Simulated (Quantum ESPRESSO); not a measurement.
# Bands by layer and vacuum level of trilayer T-SnS2, part 2 of 7

How far below the vacuum do the levels of trilayer T-SnS2 lie, and where along the normal do they sit?

Quantum ESPRESSO 7.5; DFT, PBEsol, plane waves, ultrasoft GBRV pseudopotentials, scalar-relativistic (the session's first sound run).

So far, gap on the k-mesh (eV): step 2 (the crystal that the slab is cut from) 1.37.

**3. Relaxing the atoms**

System of this step: SnS2. The cell holds 9 atoms: 6 S and 3 Sn. Its edges and angles: a = 3.639 Å, b = 3.639 Å, c = 29.670 Å, α = 90.0°, β = 90.0°, γ = 120.0°. It derives from SnS2. How the cell was made: sheets cut from a layered crystal; 3 sheets. Regions: L1, 1 atom (1 S); L2, 1 atom (1 Sn); L3, 1 atom (1 S); mid, 1 atom (1 Sn); rest, 5 atoms (4 S and 1 Sn). Vacuum lies along c.

Levels and vacuum steps follow bond lengths, so the atoms are relaxed first. A dispersion term is on, which sets the spacing of the sheets.

Input file relax.in:

```
&control
  calculation = 'relax'
  prefix = 'pes'
  outdir = './tmp'
  pseudo_dir = './pp'
  tprnfor = .true.
  nstep = 45
  forc_conv_thr = 0.00117
/
&system
  ibrav = 0
  nat = 9
  ntyp = 2
  ecutwfc = 40.0
  ecutrho = 200.0
  occupations = 'smearing'
  nbnd = 48
  smearing = 'fd'
  degauss = 0.00147
  vdw_corr = 'dft-d3'
  dftd3_version = 4
/
&electrons
  conv_thr = 5.4e-08
  mixing_beta = 0.3
  electron_maxstep = 120
  mixing_mode = 'local-TF'
/
&ions
/
ATOMIC_SPECIES
S 32.0600 s_pbesol_v1.4.uspp.F.UPF
Sn 118.7100 sn_pbesol_v1.4.uspp.F.UPF
CELL_PARAMETERS angstrom
 3.639000000 0.000000000 0.000000000
 -1.819500000 3.151466444 0.000000000
 0.000000000 0.000000000 29.670000000
ATOMIC_POSITIONS crystal
S 0.333333333 0.666666667 0.747219414
Sn 0.000000000 0.000000000 0.697775531
S 0.666666667 0.333333333 0.648331648
S 0.333333333 0.666666667 0.549443883
Sn 0.000000000 0.000000000 0.500000000
S 0.666666667 0.333333333 0.450556117
S 0.333333333 0.666666667 0.351668352
Sn 0.000000000 0.000000000 0.302224469
S 0.666666667 0.333333333 0.252780586
K_POINTS automatic
6 6 1 0 0 0
```

Started as:

```
$ OMP_NUM_THREADS=1 mpirun -n 4 pw.x -nk 4 -in relax.in > relax.out
```

What it wrote:

```text
[banner, memory and clock lines left out]
Program PWSCF v.7.5 starts

          URL

     Message from routine setup:
     using ibrav=0 with symmetry is DISCOURAGED, use correct ibrav instead

     G-vector sticks info

     bravais-lattice index     =            0
     lattice parameter (alat)  =       6.8767  a.u.
     unit-cell volume          =    2296.1957 (a.u.)^3
     number of atoms/cell      =            9
     number of atomic types    =            2
     number of electrons       =        78.00
     number of Kohn-Sham states=           48
     kinetic-energy cutoff     =      40.0000  Ry
     charge density cutoff     =     200.0000  Ry
     scf convergence threshold =      5.4E-08
     mixing beta               =       0.3000
     number of iterations used =            8  local-TF  mixing
     energy convergence thresh.=      1.0E-04
     force convergence thresh. =      1.2E-03
     Exchange-correlation= SLA  PW   PSX  PSC
                           (   1   4  10   8   0   0   0)
     nstep                     =           45

     celldm(1)=   6.876713  celldm(2)=   0.000000  celldm(3)=   0.000000
     celldm(4)=   0.000000  celldm(5)=   0.000000  celldm(6)=   0.000000

     crystal axes: (cart. coord. in units of alat)
               a(1) = (   1.000000   0.000000   0.000000 )
               a(2) = (  -0.500000   0.866025   0.000000 )
               a(3) = (   0.000000   0.000000   8.153339 )

     reciprocal axes: (cart. coord. in units 2 pi/alat)
               b(1) = (  1.000000  0.577350 -0.000000 )
               b(2) = (  0.000000  1.154701  0.000000 )
               b(3) = (  0.000000 -0.000000  0.122649 )

     PseudoPot. # 1 for S  read from file:
     ./pp/s_pbesol_v1.4.uspp.F.UPF
     Pseudo is Ultrasoft + core correction, Zval =  6.0
     Generated by new atomic code, or converted to UPF format
     Using radial grid of  907 points,  6 beta functions with:
                l(1) =   0
                l(2) =   0
                l(3) =   1
                l(4) =   1
                l(5) =   2
                l(6) =   2
     Q(r) pseudized with  8 coefficients,  rinner =    1.300   1.300   1.300
                                                       1.300   1.300

     PseudoPot. # 2 for Sn read from file:
     ./pp/sn_pbesol_v1.4.uspp.F.UPF
     Pseudo is Ultrasoft + core correction, Zval = 14.0
     Generated by new atomic code, or converted to UPF format
     Using radial grid of  891 points,  6 beta functions with:
                l(1) =   0
                l(2) =   0
                l(3) =   1
                l(4) =   1
                l(5) =   2
                l(6) =   2
     Q(r) pseudized with  8 coefficients,  rinner =    1.350   1.350   1.350
                                                       1.350   1.350

     atomic species   valence    mass     pseudopotential
     S                 6.00    32.06000     S ( 1.00)
     Sn               14.00   118.71000     Sn( 1.00)

     12 Sym. Ops., with inversion, found

   Cartesian axes

     site n.     atom                  positions (alat units)
         1        S      tau(   1) = (  -0.0000000   0.5773503   6.0923331  )
         2        Sn     tau(   2) = (   0.0000000   0.0000000   5.6892003  )
         3        S      tau(   3) = (   0.5000000   0.2886751   5.2860676  )
         4        S      tau(   4) = (  -0.0000000   0.5773503   4.4798021  )
         5        Sn     tau(   5) = (   0.0000000   0.0000000   4.0766694  )
         6        S      tau(   6) = (   0.5000000   0.2886751   3.6735367  )
         7        S      tau(   7) = (  -0.0000000   0.5773503   2.8672712  )
         8        Sn     tau(   8) = (   0.0000000   0.0000000   2.4641385  )
         9        S      tau(   9) = (   0.5000000   0.2886751   2.0610058  )

     DFT-D3 Dispersion Correction (3-body terms):
       Reference C6 values for interpolation:

         atom   Coordination number   C6
         S          0.000           268.01
         S          0.995           261.99
         S          1.990           251.62
         Sn         0.000          1255.14
         Sn         0.951          1084.09
         Sn         1.950          1010.83
         Sn         2.926           818.29
         Sn         3.912           672.20

       Values used:

         atom   Coordination number  R0_AB[au]  C6      C8
         S          3.046            3.128    251.62  12327.26
         Sn         7.137            3.957    672.20  84369.06
         S          3.114            3.128    251.62  12327.26
         S          3.115            3.128    251.62  12327.26
         Sn         7.150            3.957    672.20  84369.06
         S          3.115            3.128    251.62  12327.26
         S          3.114            3.128    251.62  12327.26
         Sn         7.137            3.957    672.20  84369.06
         S          3.046            3.128    251.62  12327.26

         Molecular C6 ( Ry / a.u.^6 ) =     29873.17

     number of k points=     7  Fermi-Dirac smearing, width (Ry)=  0.0015
                       cart. coord. in units 2pi/alat
        k(    1) = (   0.0000000   0.0000000   0.0000000), wk =   0.0555556
        k(    2) = (   0.0000000   0.1924501   0.0000000), wk =   0.3333333
        k(    3) = (   0.0000000   0.3849002   0.0000000), wk =   0.3333333
        k(    4) = (   0.0000000  -0.5773503   0.0000000), wk =   0.1666667
        k(    5) = (   0.1666667   0.2886751   0.0000000), wk =   0.3333333
        k(    6) = (   0.1666667   0.4811252   0.0000000), wk =   0.6666667
        k(    7) = (   0.3333333   0.5773503   0.0000000), wk =   0.1111111

     Dense  grid:   109777 G-vectors     FFT dimensions: (  32,  32, 256)

     Smooth grid:    78375 G-vectors     FFT dimensions: (  27,  27, 225)

     Initial potential from superposition of free atoms

     starting charge      74.9997, renormalised to      78.0000

     negative rho (up, down):  1.911E-04 0.000E+00
     Starting wfcs are   51 randomized atomic wfcs

     per-process dynamical memory:   103.0 Mb

     Self-consistent Calculation

     iteration #  1     ecut=    40.00 Ry     beta= 0.30
     Davidson diagonalization with overlap
     ethr =  1.00E-02,  avg # of iterations =  3.0

     negative rho (up, down):  5.211E-05 0.000E+00

     total energy              =    -621.56521091 Ry
     estimated scf accuracy    <       1.55934513 Ry

     iteration #  2     ecut=    40.00 Ry     beta= 0.30
     Davidson diagonalization with overlap
     ethr =  2.00E-03,  avg # of iterations =  1.3

     negative rho (up, down):  4.565E-04 0.000E+00

[...]
k = 0.0000-0.5774 0.0000 (  9846 PWs)   bands (ev):

[...]
the Fermi energy is     1.8887 ev

!    total energy              =    -621.22267990 Ry
[...]
smearing contrib. (-TS)   =      -0.00000000 Ry
     internal energy E=F+TS    =    -621.22267990 Ry

     The total energy is F=E-TS. E is the sum of the following terms:
     one-electron contribution =   -3444.30276459 Ry
     hartree contribution      =    1752.08237545 Ry
     xc contribution           =    -178.04957970 Ry
     ewald contribution        =    1249.20550431 Ry
     DFT-D3 Dispersion         =      -0.15821536 Ry

     convergence has been achieved in  16 iterations

[...]
Forces acting on atoms (cartesian axes, Ry/au):

[...]
atom    7 type  1   force =     0.00000000    0
[... cut ...]
000008 Ry

ATOMIC_POSITIONS (crystal)
[...]
XML data file
     NEW-OLD atomic charge density approx. for the potential

[...]
per-process dynamical memory:   146.0 Mb

     Self-consistent Calculation

[...]
c_bands:  1 eigenvalues not converged
     c_bands:  1 eigenvalues not converged
[...]
End of self-consistent calculation

[...]
k = 0.0000 0.1925 0.0000 (  9780 PWs)   bands (ev):

[...]
k = 0.0000 0.3849 0.0000 (  9810 PWs)   bands (ev):

[...]
k = 0.0000-0.5774 0.0000 (  9846 PWs)   bands (ev):

[...]
k = 0.1667 0.2887 0.0000 (  9803 PWs)   bands (ev):

[...]
k = 0.1667 0.4811 0.0000 (  9844 PWs)   bands (ev):

[...]
k = 0.3333 0.5774 0.0000 (  9807 PWs)   bands (ev):

[...]
the Fermi energy is     1.8924 ev

!    total energy              =    -621.22322577 Ry
[...]
smearing contrib. (-TS)   =      -0.00000000 Ry
     internal energy E=F+TS    =    -621.22322577 Ry

     The total energy is F=E-TS. E is the sum of the following terms:
     one-electron contribution =   -3509.78559976 Ry
     hartree contribution      =    1784.83301609 Ry
     xc contribution           =    -178.04199941 Ry
     ewald contribution        =    1281.93064288 Ry
     DFT-D3 Dispersion         =      -0.15928558 Ry

     convergence has been achieved in  16 iterations

[...]
Forces acting on atoms (cartesian axes, Ry/au):

[...]
atom    2 type  2   force =    -0.00000000    0.00000000   -0.00154999
     atom    3 type  1   force =    -0.00000000    0.00000000    0.00302461
     atom    4 type  1   force =     0.00000000    0.00000000   -0.00434220
     atom    5 type  2   force =     0.00000000   -0.00000000    0.00000000
     atom    6 type  1   force =    -0.00000000   -0.00000000    0.00434220
     atom    7 type  1   force =     0.00000000    0.00000000   -0.00302461
     atom    8 type  2   force =     0.00000000    0.00000000    0.00154999
     atom    9 type  1   force =     0.00000000    0.00000000    0.00464839

     Total force =     0.010199     Total SCF correction =     0.000055
     Energy error            =      2.2E-04 Ry
     Gradient error          =      4.6E-03 Ry/Bohr

     number of scf cycles    =  12
     number of bfgs steps    =  11

     energy             old  =    -621.2230010942 Ry
     energy             new  =    -621.2232257713 Ry

     CASE: energy            _new < energy            _old

     new trust radius        =       0.0670075144 bohr
     new conv_thr            =       0.0000000012 Ry

ATOMIC_POSITIONS (crystal)
[...]
Sn              -0.0000000000       -0.0000000000        0.6943961732
S                0.6666666670        0.3333333330        0.6443616572
S                0.3333333330        0.6666666670        0.5501017731
Sn               0.0000000000       -0.0000000000        0.5000000000
S                0.6666666670        0.3333333330        0.4498982269
S                0.3333333330        0.6666666670        0.3556383428
Sn              -0.0000000000       -0.0000000000        0.3056038268
S                0.6666666670        0.3333333330        0.2556013874

     XML data file
     NEW-OLD atomic charge density approx. for the potential

[...]
per-process dynamical memory:   146.0 Mb

     Self-consistent Calculation

[...]
c_bands:  2 eigenvalues not converged
[...]
total energy              =    -621.22350229 Ry
     estimated scf accuracy    <       0.00011430 Ry

     iteration #  8     ecut=    40.00 Ry     beta= 0.30
     Davidson diagonalization with overlap
     ethr =  1.47E-07,  avg # of iterations =  5.3

     negative rho (up, down):  8.814E-05 0.000E+00

     total energy              =    -621.22352456 Ry
     estimated scf accuracy    <       0.00007826 Ry

     iteration #  9     ecut=    40.00 Ry     beta= 0.30
     Davidson diagonalization with overlap
     ethr =  1.00E-07,  avg # of iterations =  1.9

     negative rho (up, down):  6.026E-06 0.000E+00

     total energy              =    -621.22353531 Ry
     estimated scf accuracy    <       0.00000432 Ry

     iteration # 10     ecut=    40.00 Ry     beta= 0.30
     Davidson diagonalization with overlap
     ethr =  5.54E-09,  avg # of iterations =  4.3

     negative rho (up, down):  2.647E-05 0.000E+00

     total energy              =    -621.22353856 Ry
     estimated scf accuracy    <       0.00000029 Ry

     iteration # 11     ecut=    40.00 Ry     beta= 0.30
     Davidson diagonalization with overlap
     ethr =  3.73E-10,  avg # of iterations =  4.1

     negative rho (up, down):  3.487E-05 0.000E+00

     total energy              =    -621.22353878 Ry
     estimated scf accuracy    <       0.00000048 Ry

     iteration # 12     ecut=    40.00 Ry     beta= 0.30
     Davidson diagonalization with overlap
     ethr =  3.73E-10,  avg # of iterations =  2.3

     negative rho (up, down):  4.705E-05 0.000E+00

     total energy              =    -621.22353893 Ry
     estimated scf accuracy    <       0.00000005 Ry

     iteration # 13     ecut=    40.00 Ry     beta= 0.30
     Davidson diagonalization with overlap
     ethr =  6.25E-11,  avg # of iterations =  2.0

     negative rho (up, down):  4.987E-05 0.000E+00

     total energy              =    -621.22353894 Ry
     estimated scf accuracy    <          6.3E-09 Ry

     iteration # 14     ecut=    40.00 Ry     beta= 0.30
     Davidson diagonalization with overlap
     ethr =  8.02E-12,  avg # of iterations =  4.4

     negative rho (up, down):  5.168E-05 0.000E+00

     total energy              =    -621.22353893 Ry
     estimated scf accuracy    <          1.5E-09 Ry

     iteration # 15     ecut=    40.00 Ry     beta= 0.30
     Davidson diagonalization with overlap
     ethr =  1.87E-12,  avg # of iterations =  3.6

     negative rho (up, down):  5.520E-05 0.000E+00

     End of self-consistent calculation

          k = 0.0000 0.0000 0.0000 (  9677 PWs)   bands (ev):

[...]
k = 0.0000 0.1925 0.0000 (  9780 PWs)   bands (ev):

[...]
-19.5836 -19.5798 -19.5798 -19.5749 -19.5697 -19.5697 -19.5647 -12.2758
   -12.1932 -12.1120 -10.6488 -10.4741 -10.3270  -4.4082  -4.0938  -3.8054
    -1.3249  -1.1902  -0.9228  -0.3822  -0.2617  -0.1452  -0.0747  -0.0285
    -0.0052   0.0534   0.5814   0.9581   1.0721   1.1035   1.1631   3.8844
     4.0499   4.2071   5.6348   5.7914   5.9697   6.6442   6.7884   6.9228

          k = 0.0000 0.3849 0.0000 (  9810 PWs)   bands (ev):

   -19.7034 -19.7034 -19.6982 -19.6104 -19.6104 -19.6053 -19.6043 -19.6043
   -19.5993 -19.5537 -19.5537 -19.5526 -19.5526 -19.5490 -19.5476 -11.4205
   -11.3454 -11.2741 -10.1580 -10.0355  -9.9411  -5.0742  -4.9642  -4.8649
    -3.0140  -2.7953  -2.5649  -1
```

The job ended after 17 min (4 MPI ranks of Arm Neoverse V1, shared host).

The steps of the relaxation:

```
step  energy less that of the first step (eV)  largest force (eV/Å)
   1                                   0.0000                0.1156
   2                                  -0.0011                0.0991
   3                                  -0.0019                0.0806
   4                                  -0.0028                0.0543
   5                                  -0.0034                0.0484
   6                                  -0.0036                0.0583
   7                                  -0.0040                0.0661
   8                                  -0.0045                0.0737
   9                                  -0.0054                0.0823
  10                                  -0.0068                0.0931
  11                                  -0.0089                0.1061
  12                                  -0.0119                0.1195
  13                                  -0.0162                0.1344
  14                                  -0.0217                0.1574
  15                                  -0.0273                0.1753
  16                                  -0.0303                0.1553
  17                                  -0.0338                0.0922
  18                                  -0.0356                0.0128
  19                                  -0.0357                0.0039
```

The atoms that moved most (Å):

```
atom     dx     dy      dz  length
  S3  0.000  0.000  -0.297   0.297
  S7  0.000  0.000   0.297   0.297
 Sn8  0.000  0.000   0.294   0.294
 Sn2  0.000  0.000  -0.294   0.294
  S1  0.000  0.000  -0.289   0.289
  S9  0.000  0.000   0.289   0.289
```

This step gave:

| Property | Result |
| --- | --- |
| free energy | -8452.1963 eV |
| Fermi energy | 2.045 eV |
| gap on the k-mesh | 1.372 eV |

The relaxation ends 4.0 meV an atom lower, with a largest force of 0.0039 eV/Å.

(Part 2 of 7 ends here.)

[Logs are printed without paths, hosts, clocks, repeated set-up lines and the standing remarks that a program may print on its own settings, such as how far it seeks lower states.]

[Hosts, paths, dates, database ids (printed as entryN), source tags and the programs' standing remarks are cut or masked in the printed files.]

[Maps of the electrostatic potential energy from the unnamed code leave out the sawtooth potential of an applied field or a dipole correction, so their vacuum need not be flat; work functions include it.]
